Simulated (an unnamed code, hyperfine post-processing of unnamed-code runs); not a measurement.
# 19F NMR of paramagnetic KNiF3, part 2 of 2

How far does Ni shift the 19F and 39K resonances of KNiF3 at 340 K?

DFT, r2SCAN, plane-wave PAW, default files, collinear spin, scalar-relativistic.

So far. Step 2 (Saturated spin state): Spin density in the ac plane at fractional y = 0.500, with atoms of Ni and F within 0.2 Å of it.

## 3. Spin flips

Above the ordering point the moments are not free: their couplings set the Weiss constant, which scales every shift. Reversing one ion measures these couplings, and shows at once how much of each shift that ion sends.

input.yaml

```yaml
crystal:
  lattice:
    - [8.0, 0.0, 0.0]
    - [0.0, 4.0, 0.0]
    - [0.0, 0.0, 4.0]
  atoms:
    - { symbol: Ni, position: [0.25, 0.5, 0.5], spin: -1.7 }
    - { symbol: Ni, position: [0.75, 0.5, 0.5], spin: 1.7 }
    - { symbol: K, position: [0.0, 0.0, 0.0] }
    - { symbol: K, position: [0.5, 0.0, 0.0] }
    - { symbol: F, position: [0.25, 0.0, 0.5] }
    - { symbol: F, position: [0.75, 0.0, 0.5] }
    - { symbol: F, position: [0.0, 0.5, 0.5] }
    - { symbol: F, position: [0.5, 0.5, 0.5] }
    - { symbol: F, position: [0.25, 0.5, 0.0] }
    - { symbol: F, position: [0.75, 0.5, 0.0] }
magnetization:
  spin_polarized: true
kpoints:
  mp_grid: { grid: [3, 6, 6] }
scf:
  lower_state_search: "off"
  occupations: { method: fermi_dirac, width: 0.02 }
hamiltonian:
  xc: r2scan
output:
  efg:
    contact_densities: true
    quadrupole_moments_barn: { Ni: 0.162, K: 0.0603 }
  forces: false
```

On the command line:

```console
> dft run input.yaml --threads 4 --pin off --max-ram 8192MiB --backend cpu --events-out ev --progress --plain --runs-dir out
```

The program printed:

```text
[a pick of lines, long numbers rounded; other set-up, energy and force rows are left out]
[...]
atom   1  Ni V_zz =    -0.198239   η = 0.0000   by run symmetry: allowed   C_q = -0.7765 MHz
[...]
atom   2  Ni V_zz =    -0.198239   η = 0.0000   by run symmetry: allowed   C_q = -0.7765 MHz
[...]
atom   3  K  V_zz =    -0.005562   η = 0.0000   by run symmetry: allowed   C_q = -0.0081 MHz
[...]
atom   4  K  V_zz =    -0.005562   η = 0.0000   by run symmetry: allowed   C_q = -0.0081 MHz
[...]
atom   5  F  V_zz =   +10.926055   η = 0.0001   by run symmetry: allowed
[...]
atom   6  F  V_zz =   +10.926055   η = 0.0001   by run symmetry: allowed
[...]
atom   7  F  V_zz =   +11.470217   η = 0.0000   by run symmetry: allowed
[...]
atom   8  F  V_zz =   +11.470217   η = 0.0000   by run symmetry: allowed
[...]
atom   9  F  V_zz =   +10.926055   η = 0.0001   by run symmetry: allowed
[...]
atom  10  F  V_zz =   +10.926055   η = 0.0001   by run symmetry: allowed
[...]
```

Run time: 11 s. Hardware: 4 threads of Arm Neoverse V2, shared host; peak memory 0.91 GiB.

The parallel state has -19642.8691 eV at zero smearing. Each flip reverses one ion with all its periodic images. It gives an energy and, by half the change of the contact field, the share of that set of ions in each shift at 340 K (ppm; atoms of one site can get unlike shares):

| atom reversed | energy (eV) | change (meV) | F | K |
| --- | --- | --- | --- | --- |
| Ni1 | -19642.9508 | -81.7 | 282 / 9940 / 19600 | -205 |

In mean-field theory Θ = ΔE (S + 1) / (6 S k_B): Θ = -316 K. Couplings between an ion and its own images are missing, and in this cell images lie no farther than 1.2 times the shortest distance between magnetic ions, so couplings that may matter are lost and this Θ is not relied on. Θ = 0 is used for the shifts.

## 4. Other levels of theory

Spin transfer to the ligands hangs on how far the functional delocalises the open shell, so other levels show how much the fields depend on it.

Contact fields (T) with all moments parallel; times on 4 threads of Arm Neoverse V2, shared host. B3LYP ran on a 2×4×4 mesh, against 3×6×6 for the first row. Each level takes the cutoff that its files ask for.

| level | moment (μB) | time | F | K |
| --- | --- | --- | --- | --- |
| r2SCAN | 4.00 | 21 s | 7.55 | -0.156 |
| PBEsol | 4.00 | 14 s | 7.68 | -0.152 |
| LDA +U Ni 5 eV | 4.00 | 8.6 s | 6.59 | -0.115 |
| B3LYP | 4.00 | 46 s | 7.23 | -0.126 |

## 5. Scaling to the paramagnet

The shift is δ = B · g μB (S + 1) / (3 k_B (T − Θ)) with g = 2; at 340 K and Θ = 0 K one tesla gives 2634 ppm. The anisotropy is a sum over point dipoles on the Ni ions, scaled alike; on atoms bound to Ni, spin in their own p shell adds an anisotropy that this leaves out.

| site | nucleus | δ_iso (ppm) | with the calculated Θ | reduced anisotropy (ppm) | asymmetry |
| --- | --- | --- | --- | --- | --- |
| F | 19F | 19900 | 10300 | 2300 | 0.00 |
| K | 39K | -410 | -213 | 0.0 | 0.00 |

The reduced anisotropy is δ_zz − δ_iso, with zz the principal value farthest from δ_iso. The Weiss constant adds its own doubt: exchange couplings from semilocal functionals can miss even their sign, and a Θ lower by 100 K would lower every shift by 23 %.

## 6. A run that failed

One trial run was spoilt on purpose (a keyword of another program).

Edit input.yaml of step 3 so:

```diff
@@ -6,4 +6,4 @@
   atoms:
-    - { symbol: Ni, position: [0.25, 0.5, 0.5], spin: -1.7 }
-    - { symbol: Ni, position: [0.75, 0.5, 0.5], spin: 1.7 }
+    - { symbol: Ni, position: [0.25, 0.5, 0.5], spin: 2.0 }
+    - { symbol: Ni, position: [0.75, 0.5, 0.5], spin: 2.0 }
     - { symbol: K, position: [0.0, 0.0, 0.0] }
@@ -23,2 +23,3 @@
   occupations: { method: fermi_dirac, width: 0.02 }
+  max_iter: 75
 hamiltonian:
@@ -29,2 +30,4 @@
     quadrupole_moments_barn: { Ni: 0.162, K: 0.0603 }
-  forces: false
+  forces: true
+basis:
+  ENCUT: 400
```

The program printed:

```text
Error: YAML parse error: error: line 33 column 3: unknown field `ENCUT`, expected one of ecutwfc, ecutrho_ratio, smooth_cutoff_half_width, xc_grid, low_memory, fft_grid_basis, precision, gaussian, splines
  --> <input>:33:3
   |
31 |   forces: true
32 | basis:
33 |   ENCUT: 400
   |   ^ unknown field `ENCUT`, expected one of ecutwfc, ecutrho_ratio, smooth_cutoff_half_width, xc_grid, low_memory, fft_grid_basis, precision, gaussian, splines
34 | checkpoint: { write: ck, compress: false, write_wavefunctions: fals…
   |
```

Run time: 0.02 s. Hardware: 4 threads; peak memory 0.023 GiB.

The program refused it. It gives no fields.

## 7. Outcome

```yaml
spin_of_ni: 1.00
weiss_constant_mean_field_rough_not_used: -316 K
19f_contact_shift_at_340_k_theta_0_k: 19900 ppm
39k_contact_shift_at_340_k_theta_0_k: -410 ppm
```

What this shows: At 340 K the Ni moments shift 19F on F by 19900 ppm and 39K on K by -410 ppm, scaled with a pure Curie law. No measured Weiss constant is at hand, and the one from single flips is too rough to scale with, so the shifts are given for a pure Curie law; the couplings found are strong, so their size is uncertain by a factor of two or more. The flip reverses only 2 of the 6 nearest couplings; if all are alike and farther ones are small, Θ would be near -948 K, and at 340 K every shift would be 0.26 times the value at Θ = 0. The calculated Θ of -316 K would multiply them by 0.52. Over the levels shown that keep the moment, the field at F runs from 6.59 T (LDA +U Ni 5 eV) to 7.68 T (PBEsol). 1 further run of this session (trial settings, or flips that did not finish) is not shown. The shift of K is negative: the spin density at the nucleus is opposite to the Ni moments, the mark of spin polarisation outweighing delocalisation. All this holds only well above the ordering temperature and the strongest exchange, neither of which is computed. The orbital (chemical) shift and the pseudocontact shift from g anisotropy are not included. g = 2 is used; Ni²⁺ has g near 2.2, which would raise the shifts by about a tenth. Couplings this strong may order the moments above this temperature, where no paramagnetic shift is seen. For anions bound to the magnetic ion the point-dipole anisotropy lacks the spin in their own p orbitals, and their lines are broad and relax fast. The dipole sum is for a spherical crystallite; bulk susceptibility, which broadens real lines, and quadrupolar couplings are left out.

[Logs are printed without paths, hosts, clocks, repeated set-up lines and the standing remarks that a program may print on its own settings, such as how far it seeks lower states.]

[Hosts, paths, dates, database ids (printed as entryN), source tags and the programs' standing remarks are cut or masked in the printed files.]
